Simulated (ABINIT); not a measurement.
# H6PbCBr3N (Pm): G0W0 with ABINIT, start to end, part 2 of 3

Aim: the G0W0 gap of H6PbCBr3N (Pm) on PBEsol, step by step.

ABINIT 10.8.3; PBEsol and many-body steps on it, plane waves. Known limits of the many-body steps: not at the basis limit; no spin-orbit coupling; coarse k mesh.

So far. Step 2 (Ground state): The gap is direct, at (0.500, 0.500, 0.500).

**3. Bands along the symmetry lines**

Level of this step: DFT, PBEsol, plane waves, norm-conserving pseudopotentials (ABINIT).

Levels along a band path, at the cheap level, show where the edges lie and whether the meshes to come will hold them.

File run.abi:

```
acell 3*1.0 Angstrom
rprim 
  6.038531000000 -0.000000000000 -0.000000000000
  -0.000000000000 6.059680000000 0.000000000000
  -0.007679000000 0.000000000000 6.128174000000
ntypat 5
znucl 1 82 6 35 7
natom 12
typat 1 1 1 1 1 1 2 3 4 4 4 5
xred 
  0.218258000000 0.862101000000 0.968190000000
  0.177786000000 0.000000000000 0.198636000000
  0.825095000000 0.851944000000 0.061619000000
  0.869341000000 0.000000000000 0.811715000000
  0.825095000000 0.148056000000 0.061619000000
  0.218258000000 0.137899000000 0.968190000000
  0.475266000000 0.500000000000 0.477994000000
  0.897311000000 0.000000000000 0.988520000000
  0.430028000000 0.500000000000 0.972748000000
  0.434852000000 0.000000000000 0.512708000000
  0.966538000000 0.500000000000 0.440736000000
  0.140606000000 0.000000000000 0.032465000000
pp_dirpath "pseudos"
pseudos "H.upf, Pb.upf, C.upf, Br.upf, N.upf"
ecut 37
iscf -2
irdden 1
kptopt 0
nkpt 31
kpt 
  0.00000000 0.00000000 0.00000000
  0.00000000 0.16666667 0.00000000
  0.00000000 0.33333333 0.00000000
  0.00000000 0.50000000 0.00000000
  0.00000000 0.50000000 0.16666667
  0.00000000 0.50000000 0.33333333
  0.00000000 0.50000000 0.50000000
  0.00000000 0.33333333 0.50000000
  0.00000000 0.16666667 0.50000000
  0.00000000 0.00000000 0.50000000
  0.00000000 0.00000000 0.33333333
  0.00000000 0.00000000 0.16666667
  0.00000000 0.00000000 0.00000000
  -0.16666667 0.00000000 0.16666667
  -0.33333333 0.00000000 0.33333333
  -0.50000000 0.00000000 0.50000000
  -0.50000000 0.16666667 0.50000000
  -0.50000000 0.33333333 0.50000000
  -0.50000000 0.50000000 0.50000000
  -0.33333333 0.50000000 0.33333333
  -0.16666667 0.50000000 0.16666667
  0.00000000 0.50000000 0.00000000
  -0.16666667 0.50000000 0.00000000
  -0.33333333 0.50000000 0.00000000
  -0.50000000 0.50000000 0.00000000
  -0.50000000 0.33333333 0.00000000
  -0.50000000 0.16666667 0.00000000
  -0.50000000 0.00000000 0.00000000
  -0.33333333 0.00000000 0.00000000
  -0.16666667 0.00000000 0.00000000
  0.00000000 0.00000000 0.00000000
istwfk *1
nband 51
nbdbuf 2
tolwfr 1e-08
nstep 40
prtwf 0
prtvol 0
indata_prefix "in"
outdata_prefix "out"
tmpdata_prefix "tmp"
```

Command:

```console
$ OMP_NUM_THREADS=1 mpirun -n 8 abinit run.abi > log
```

Numbers of over 12 decimals in the logs are rounded to 6 here.

The program printed:

```text
.Version 10.8.3 of ABINIT. v10.8.2 released Aug 2026.

 Symmetries : space group Pm (#  6); Bravais mP (primitive monocl.)
[... echo of the input left out ...]
== DATASET  1 ==================================================================
-   mpi_nproc: 8, omp_nthreads: 1 (-1 if OMP is not activated)

--- !DatasetInfo
iteration_state: {dtset: 1, }
dimensions: {natom: 12, nkpt: 31, mband: 51, nsppol: 1, nspinor: 1, nspden: 1, mpw: 16306, }
cutoff_energies: {ecut:  37.0, pawecutdg:  -1.0, }
electrons: {nelect:   8.80000000E+01, charge:   0.00000000E+00, occopt:   1.00000000E+00, tsmear:   1.00000000E-02, }

 Real(R)+Recip(G) space primitive vectors, cartesian coordinates (Bohr,Bohr^-1):
 R(1)= 11.4111698  0.0000000  0.0000000  G(1)=  0.0876334  0.0000000  0.0001098
 R(2)=  0.0000000 11.4511356  0.0000000  G(2)=  0.0000000  0.0873276  0.0000000
 R(3)= -0.0145112  0.0000000 11.5805705  G(3)=  0.0000000  0.0000000  0.0863515
 Unit cell volume ucvol=  1.5132430E+03 bohr^3
 Angles (23,13,12)=  9.00000000E+01  9.00717953E+01  9.00000000E+01 degrees

 getcut: wavevector=  0.0000  0.0000  0.0000  ngfft=  64  64  64
         ecut(hartree)=     37.000   => boxcut(ratio)=   2.01829

--- Pseudopotential description ------------------------------------------------
- H Generated using ONCVPSP code by D. R. Hamann
-  1.00000   1.00000  180301                  znucl, zion, pspdat
12 -116133 1 -1 1180                          pspcod,pspxc,lmax,lloc,mmax
     nproj     2     1     0
  pspatm : epsatm=    0.35585368
         --- l  ekb(1:nproj) -->
             0   -1.674911   -0.523609
             1   -0.494138
 pspatm: atomic psp has been read  and splines computed

- Pb Generated using ONCVPSP code by D. R. Hamann
- 82.00000  22.00000  180301                  znucl, zion, pspdat
12 -116133 2 -1 1678                          pspcod,pspxc,lmax,lloc,mmax
     nproj     2     2     2
  pspatm : epsatm=   27.24616311
         --- l  ekb(1:nproj) -->
             0   16.718077    2.142855
             1    7.403376    1.248372
[...]
pspatm: atomic psp has been read  and splines computed

- C Generated using ONCVPSP code by D. R. Hamann
-  6.00000   4.00000  180301                  znucl, zion, pspdat
12 -116133 1 -1 1248                          pspcod,pspxc,lmax,lloc,mmax
     nproj     2     2     0
  pspatm : epsatm=    4.34909242
         --- l  ekb(1:nproj) -->
[...]
pspatm: atomic psp has been read  and splines computed

- Br Generated using ONCVPSP code by D. R. Hamann
- 35.00000  17.00000  180301                  znucl, zion, pspdat
12 -116133 2 -1 1098                          pspcod,pspxc,lmax,lloc,mmax
     nproj     2     2     2
  pspatm : epsatm=   31.49815384
         --- l  ekb(1:nproj) -->
[...]
pspatm: atomic psp has been read  and splines computed

- N Generated using ONCVPSP code by D. R. Hamann
[...]
-2.5111E-02 -2.4431E-02  1.6198E-01  2.0282E-01  2.0595E-01  2.2426E-01
[...]
--- !ResultsGS
iteration_state: {dtset: 1, }
comment   : Summary of ground state results
lattice_vectors:
- [ 11.4111698,  -0.0000000,  -0.0000000, ]
- [ -0.0000000,  11.4511356,   0.0000000, ]
- [ -0.0145112,   0.0000000,  11.5805705, ]
lattice_lengths: [  11.41117,   11.45114,   11.58058, ]
lattice_angles: [ 90.000,  90.072,  90.000, ] # degrees, (23, 13, 12)
lattice_volume:   1.5132430E+03
convergence: {deltae:  0.000E+00, res2:  0.000E+00, residm:  1.000E-08, diffor:  0.000E+00, }
etotal    :  -6.35458988E+02
entropy   :   0.00000000E+00
fermie    :   1.28454767E-02
cartesian_stress_tensor: null
pressure_GPa: null
xred      :
- [  2.1826E-01,   8.6210E-01,   9.6819E-01,  H]
- [  1.7779E-01,   0.0000E+00,   1.9864E-01,  H]
- [  8.2510E-01,   8.5194E-01,   6.1619E-02,  H]
- [  8.6934E-01,   0.0000E+00,   8.1172E-01,  H]
- [  8.2510E-01,   1.4806E-01,   6.1619E-02,  H]
- [  2.1826E-01,   1.3790E-01,   9.6819E-01,  H]
- [  4.7527E-01,   5.0000E-01,   4.7799E-01, Pb]
- [  8.9731E-01,   0.0000E+00,   9.8852E-01,  C]
- [  4.3003E-01,   5.0000E-01,   9.7275E-01, Br]
- [  4.3485E-01,   0.0000E+00,   5.1271E-01, Br]
- [  9.6654E-01,   5.0000E-01,   4.4074E-01, Br]
- [  1.4061E-01,   0.0000E+00,   3.2465E-02,  N]
cartesian_forces: null
force_length_stats: {min: null, max: null, mean: null, }

 Integrated electronic density in atomic spheres:
 ------------------------------------------------
 Atom  Sphere_radius  Integrated_density
[...]
================================================================================

 ----iterations are completed or convergence reached----

 Mean square residual over all n,k,spin=   53.884E-10; max=  99.997E-10
 reduced coordinates (array xred) for   12 atoms
[...]
cartesian coordinates (angstrom) at end:
    1      1.310523     5.224056     5.933237
    2      1.072041     0.000000     1.217276
    3      4.981889     5.162508     0.377612
[...]
11      5.833085     3.029840     2.700907
   12      0.848804     0.000000     0.198951
 length scales=  1.889726125908  1.889726125908  1.889726125908 bohr
              =  1.000000000000  1.000000000000  1.000000000000 angstroms
 prteigrs : about to open file out_EIG
 Eigenvalues (hartree) for nkpt=  31  k points:
 kpt#   1, nband= 51, wtk=  1.00000, kpt=  0.0000  0.0000  0.0000 (reduced coord)
[...]
kpt#   2, nband= 51, wtk=  1.00000, kpt=  0.0000  0.1667  0.0000 (reduced coord)
[...]
kpt#   3, nband= 51, wtk=  1.00000, kpt=  0.0000  0.3333  0.0000 (reduced coord)
[...]
kpt#  30, nband= 51, wtk=  1.00000, kpt= -0.1667  0.0000  0.0000 (reduced coord)
[...]
0.22505    0.23217    0.23890
 kpt#  31, nband= 51, wtk=  1.00000, kpt=  0.0000  0.0000  0.0000 (reduced coord)
[...]
-0.23322   -0.15617   -0.15548   -0.11020   -0.10942   -0.10440   -0.04532   -0.04251
  -0.04011   -0.03610   -0.02511   -0.02443    0.16198    0.20282    0.20595    0.22426
   0.22742    0.23433    0.23578

== END DATASET(S) ==============================================================
================================================================================

 -outvars: echo values of variables after computation  --------
            nband          51
             nkpt          31
          spgroup           6
 [... the other variables as echoed above ...]

 Calculation completed.
```

Elapsed: 86 s, on 8 MPI ranks of Arm Neoverse V1, shared host; peak memory 1.2 GiB; 11 min of CPU time.

This step gave:

```
gap                        : 2.005 eV
k of the valence top       : -0.5, 0.5, 0.5
k of the conduction bottom : -0.5, 0.5, 0.5
least direct gap           : 2.005 eV
```

The gap is 2.005 eV, as in the run before at this level.

Electronic bands along the path, in eV, zero at the top of the highest filled band:

```tsv
point	band 41	band 42	band 43	band 44	band 45	band 46	band 47	band 48
Γ	-1.44	-1.33	-1.03	-1.01	4.06	5.17	5.25	5.75
Z	-1.32	-1.24	-1.06	-0.98	2.83	4.89	5.41	5.48
D	-1.35	-1.25	-1.18	-0.59	2.41	2.46	5.14	5.68
B	-1.35	-1.28	-1.04	-0.99	2.75	5.10	5.22	5.45
Γ	-1.44	-1.33	-1.03	-1.01	4.06	5.17	5.25	5.75
A	-1.49	-1.21	-0.81	-0.39	2.38	2.55	4.80	5.27
E	-1.25	-0.81	-0.81	0.00	2.00	2.02	2.23	5.29
Z	-1.32	-1.24	-1.06	-0.98	2.83	4.89	5.41	5.48
C2	-1.50	-1.21	-0.81	-0.30	2.41	2.53	4.74	5.44
Y2	-1.39	-1.18	-1.15	-0.71	2.86	4.31	4.98	5.06
Γ	-1.44	-1.33	-1.03	-1.01	4.06	5.17	5.25	5.75
```

**4. Empty states on the mesh, 2×2×2 mesh, 181 bands**

The sums over transitions need many empty states on a uniform mesh; this step solves for them.

File run.abi:

```
acell 3*1.0 Angstrom
rprim 
  6.038531000000 -0.000000000000 -0.000000000000
  -0.000000000000 6.059680000000 0.000000000000
  -0.007679000000 0.000000000000 6.128174000000
ntypat 5
znucl 1 82 6 35 7
natom 12
typat 1 1 1 1 1 1 2 3 4 4 4 5
xred 
  0.218258000000 0.862101000000 0.968190000000
  0.177786000000 0.000000000000 0.198636000000
  0.825095000000 0.851944000000 0.061619000000
  0.869341000000 0.000000000000 0.811715000000
  0.825095000000 0.148056000000 0.061619000000
  0.218258000000 0.137899000000 0.968190000000
  0.475266000000 0.500000000000 0.477994000000
  0.897311000000 0.000000000000 0.988520000000
  0.430028000000 0.500000000000 0.972748000000
  0.434852000000 0.000000000000 0.512708000000
  0.966538000000 0.500000000000 0.440736000000
  0.140606000000 0.000000000000 0.032465000000
pp_dirpath "pseudos"
pseudos "H.upf, Pb.upf, C.upf, Br.upf, N.upf"
ecut 37
ngkpt 2 2 2
nshiftk 1
shiftk 0 0 0
kptopt 1
chksymbreak 0
iscf -2
irdden 1
istwfk *1
nband 181
nbdbuf 16
tolwfr 1e-09
nstep 60
prtvol 0
indata_prefix "in"
outdata_prefix "out"
tmpdata_prefix "tmp"
```

The program printed:

```text
.Version 10.8.3 of ABINIT. v10.8.2 released Aug 2026.

 Symmetries : space group Pm (#  6); Bravais mP (primitive monocl.)
[... echo of the input left out ...]
== DATASET  1 ==================================================================
-   mpi_nproc: 8, omp_nthreads: 1 (-1 if OMP is not activated)

--- !DatasetInfo
iteration_state: {dtset: 1, }
dimensions: {natom: 12, nkpt: 8, mband: 181, nsppol: 1, nspinor: 1, nspden: 1, mpw: 16306, }
cutoff_energies: {ecut:  37.0, pawecutdg:  -1.0, }
electrons: {nelect:   8.80000000E+01, charge:   0.00000000E+00, occopt:   1.00000000E+00, tsmear:   1.00000000E-02, }

 Real(R)+Recip(G) space primitive vectors, cartesian coordinates (Bohr,Bohr^-1):
 R(1)= 11.4111698  0.0000000  0.0000000  G(1)=  0.0876334  0.0000000  0.0001098
 R(2)=  0.0000000 11.4511356  0.0000000  G(2)=  0.0000000  0.0873276  0.0000000
 R(3)= -0.0145112  0.0000000 11.5805705  G(3)=  0.0000000  0.0000000  0.0863515
 Unit cell volume ucvol=  1.5132430E+03 bohr^3
 Angles (23,13,12)=  9.00000000E+01  9.00717953E+01  9.00000000E+01 degrees

 getcut: wavevector=  0.0000  0.0000  0.0000  ngfft=  64  64  64
         ecut(hartree)=     37.000   => boxcut(ratio)=   2.01829

--- Pseudopotential description ------------------------------------------------
- H Generated using ONCVPSP code by D. R. Hamann
-  1.00000   1.00000  180301                  znucl, zion, pspdat
12 -116133 1 -1 1180                          pspcod,pspxc,lmax,lloc,mmax
     nproj     2     1     0
  pspatm : epsatm=    0.35585368
         --- l  ekb(1:nproj) -->
             0   -1.674911   -0.523609
             1   -0.494138
 pspatm: atomic psp has been read  and splines computed

- Pb Generated using ONCVPSP code by D. R. Hamann
- 82.00000  22.00000  180301                  znucl, zion, pspdat
12 -116133 2 -1 1678                          pspcod,pspxc,lmax,lloc,mmax
     nproj     2     2     2
  pspatm : epsatm=   27.24616311
         --- l  ekb(1:nproj) -->
             0   16.718077    2.142855
             1    7.403376    1.248372
[...]
pspatm: atomic psp has been read  and splines computed

- C Generated using ONCVPSP code by D. R. Hamann
-  6.00000   4.00000  180301                  znucl, zion, pspdat
12 -116133 1 -1 1248                          pspcod,pspxc,lmax,lloc,mmax
     nproj     2     2     0
  pspatm : epsatm=    4.34909242
         --- l  ekb(1:nproj) -->
[...]
pspatm: atomic psp has been read  and splines computed

- Br Generated using ONCVPSP code by D. R. Hamann
- 35.00000  17.00000  180301                  znucl, zion, pspdat
12 -116133 2 -1 1098                          pspcod,pspxc,lmax,lloc,mmax
     nproj     2     2     2
  pspatm : epsatm=   31.49815384
         --- l  ekb(1:nproj) -->
[...]
pspatm: atomic psp has been read  and splines computed

- N Generated using ONCVPSP code by D. R. Hamann
[...]
-2.1781E+00 -2.1781E+00 -2.1722E+00 -2.1705E+00 -2.1704E+00 -2.1657E+00
[...]
1.3551E+00  1.3559E+00  1.3604E+00  1.3642E+00  1.3702E+00  1.3828E+00
  1.3886E+00  1.3967E+00  1.4010E+00  1.4038E+00  1.4162E+00  1.4213E+00
  1.4263E+00
 prteigrs : prtvol=0 or 1, do not print more k-points.

--- !ResultsGS
iteration_state: {dtset: 1, }
comment   : Summary of ground state results
lattice_vectors:
- [ 11.4111698,  -0.0000000,  -0.0000000, ]
- [ -0.0000000,  11.4511356,   0.0000000, ]
- [ -0.0145112,   0.0000000,  11.5805705, ]
lattice_lengths: [  11.41117,   11.45114,   11.58058, ]
lattice_angles: [ 90.000,  90.072,  90.000, ] # degrees, (23, 13, 12)
lattice_volume:   1.5132430E+03
convergence: {deltae:  0.000E+00, res2:  0.000E+00, residm:  9.961E-10, diffor:  0.000E+00, }
etotal    :  -6.35458988E+02
entropy   :   0.00000000E+00
fermie    :   1.28454767E-02
cartesian_stress_tensor: null
pressure_GPa: null
xred      :
- [  2.1826E-01,   8.6210E-01,   9.6819E-01,  H]
- [  1.7779E-01,   0.0000E+00,   1.9864E-01,  H]
- [  8.2510E-01,   8.5194E-01,   6.1619E-02,  H]
- [  8.6934E-01,   0.0000E+00,   8.1172E-01,  H]
- [  8.2510E-01,   1.4806E-01,   6.1619E-02,  H]
- [  2.1826E-01,   1.3790E-01,   9.6819E-01,  H]
- [  4.7527E-01,   5.0000E-01,   4.7799E-01, Pb]
- [  8.9731E-01,   0.0000E+00,   9.8852E-01,  C]
- [  4.3003E-01,   5.0000E-01,   9.7275E-01, Br]
- [  4.3485E-01,   0.0000E+00,   5.1271E-01, Br]
- [  9.6654E-01,   5.0000E-01,   4.4074E-01, Br]
- [  1.4061E-01,   0.0000E+00,   3.2465E-02,  N]
cartesian_forces: null
force_length_stats: {min: null, max: null, mean: null, }

 Integrated electronic density in atomic spheres:
 ------------------------------------------------
 Atom  Sphere_radius  Integrated_density
[...]
================================================================================

 ----iterations are completed or convergence reached----

 Mean square residual over all n,k,spin=   51.943E-11; max=  99.608E-11
 reduced coordinates (array xred) for   12 atoms
[...]
0.966538000000      0.500000000000      0.440736000000
       0.140606000000      0.000000000000      0.032465000000

 cartesian coordinates (angstrom) at end:
    1      1.310523     5.224056     5.933237
    2      1.072041     0.000000     1.217276
    3      4.981889     5.162508     0.377612
[...]
11      5.833085     3.029840     2.700907
   12      0.848804     0.000000     0.198951
 length scales=  1.889726125908  1.889726125908  1.889726125908 bohr
              =  1.000000000000  1.000000000000  1.000000000000 angstroms
 prteigrs : about to open file out_EIG
 Eigenvalues (hartree) for nkpt=   8  k points:
 kpt#   1, nband=181, wtk=  0.12500, kpt=  0.0000  0.0000  0.0000 (reduced coord)
[...]
1.30220    1.31224    1.32209    1.32600    1.32804    1.33499    1.34248    1.35014
   1.35506    1.35585    1.36040    1.36417    1.37025    1.38281    1.38856    1.39675
   1.40101    1.40376    1.41617    1.42133    1.42633
 prteigrs : prtvol=0 or 1, do not print more k-points.

== END DATASET(S) ==============================================================
================================================================================

 -outvars: echo values of variables after computation  --------
            nband         181
             nkpt           8
          spgroup           6
 [... the other variables as echoed above ...]

 Calculation completed.
```

Elapsed: 2.5 min, on 8 MPI ranks; peak memory 1.1 GiB; 20 min of CPU time.

Numbers from this step:

| Item | Value |
| --- | --- |
| gap | 2.005 eV |
| k of the valence top | 0.5, 0.5, 0.5 |
| k of the conduction bottom | 0.5, 0.5, 0.5 |
| least direct gap | 2.005 eV |
| k points computed | 8 |
| lowest point of the top converged band, above the valence top | 34.56 eV |

On this mesh the gap is 2.005 eV.

**5. Screening, 2×2×2 mesh, 165 bands, screening to 89.8 eV**

The RPA dielectric matrix is built and inverted for each q.

This step: RPA screening on PBEsol, plane waves, norm-conserving pseudopotentials.

run.abi: that of step 4 with these lines changed.

```diff
@@ -30,10 +30,11 @@
 chksymbreak 0
-iscf -2
-irdden 1
 istwfk *1
-nband 181
-nbdbuf 16
-tolwfr 1e-09
-nstep 60
-prtvol 0
+occopt 1
+irdwfk 1
+optdriver 3
+nband 165
+ecuteps 3.3
+inclvkb 2
+awtr 1
+symchi 1
 indata_prefix "in"
```

The program printed:

```text
.Version 10.8.3 of ABINIT. v10.8.2 released Aug 2026.

 Symmetries : space group Pm (#  6); Bravais mP (primitive monocl.)
[... echo of the input left out ...]
== DATASET  1 ==================================================================
-   mpi_nproc: 8, omp_nthreads: 1 (-1 if OMP is not activated)

--- !DatasetInfo
iteration_state: {dtset: 1, }
dimensions: {natom: 12, nkpt: 8, mband: 165, nsppol: 1, nspinor: 1, nspden: 1, mpw: 16306, }
cutoff_energies: {ecut:  37.0, pawecutdg:  -1.0, }
electrons: {nelect:   8.80000000E+01, charge:   0.00000000E+00, occopt:   1.00000000E+00, tsmear:   1.00000000E-02, }

 SCREENING: Calculation of the susceptibility and dielectric matrices

 Based on a program developped by R.W. Godby, V. Olevano, G. Onida, and L. Reining.
 Incorporated in ABINIT by V. Olevano, G.-M. Rignanese, and M. Torrent.
.Using double precision arithmetic ; gwpc =  8

[... cell and pseudopotentials left out ...]
--------------------------------------------------------------------------------

 ==== K-mesh for the wavefunctions ====
 Number of points in the irreducible wedge :     8
[... list of points left out ...]
 Together with  2 symmetry operations and time-reversal symmetry
 yields     8 points in the full Brillouin Zone.

 ==== Q-mesh for the screening function ====
 Number of points in the irreducible wedge :     8
[... list of points left out ...]
 Together with  2 symmetry operations and time-reversal symmetry
 yields     8 points in the full Brillouin Zone.

 setmesh: FFT mesh size selected  =    45x   45x   45
          total number of points  =        91125

 vcoul_init : cutoff-mode = AUXILIARY_FUNCTION
 q-points for optical limit:   1
     1)      0.000010    0.000020    0.000030

- screening: taking advantage of time-reversal symmetry
- Maximum band index for partially occupied states nbvw = 44
- Remaining bands to be divided among processors   nbcw = 121
- Number of bands treated by each node ~15

 Number of electrons calculated from density =   88.0000; Expected =   88.0000
 average of density, n =  0.058153
 r_s =    1.6012
 omega_plasma =   23.2618 [eV]

 calculating chi0 at frequencies [eV] :
  1    0.000000E+00    0.000000E+00
  2    0.000000E+00    2.326176E+01

--------------------------------------------------------------------------------
  q-point number  1        q = ( 0.000000, 0.000000, 0.000000) [r.l.u.]
--------------------------------------------------------------------------------
[... chi0 elements left out ...]
 For q-point:  0.000010 0.000020 0.000030
  dielectric constant =   6.4331
  dielectric constant without local fields =   7.3440

  Average fulfillment of the sum rule on Im[epsilon] for q-point    1 :     43.99  [%]
[... wings left out ...]
  q-point number  2        q = ( 0.500000, 0.000000, 0.000000) [r.l.u.]
--------------------------------------------------------------------------------
[... chi0 elements left out ...]
  Average fulfillment of the sum rule on Im[epsilon] for q-point    2 :     48.95  [%]

 [... 6 further q-points ...]
```

Run time: 2.8 min. Hardware: 8 MPI ranks; peak memory 8.4 GiB.

This step gave:

* ε∞ with local fields, on this mesh, along the program's q direction: 6.433
* the same without local fields: 7.344
* plasma frequency: 23.26 eV
* plane waves in the screening matrix: 453

Local fields lower ε∞ by 12 %. On a Γ-centred mesh this coarse the value itself is usually too large, while a short band sum pulls it down.

[end of part 2 of 3]

[Paths, hosts, dates, memory and timing lines, banners, echoed tables and standing remarks are left out of the program output.]

[Logs are printed without paths, hosts, clocks, repeated set-up lines and the standing remarks that a program may print on its own settings, such as how far it seeks lower states.]

[Runs of the session that timed out or met a known fault of the program may be left out.]

[Hosts, paths, dates, database ids (printed as entryN), source tags and the programs' standing remarks are cut or masked in the printed files.]

[G0W0 gaps are taken among the corrected bands and points alone; a level outside them can change the order at an edge.]

[Where the unnamed code stands beside ABINIT at settings called matched, ABINIT's density can come from a denser mesh and the files from another edition; pairs whose starting gaps differed by over 0.03 eV were left out, so agreement reads better than it is.]
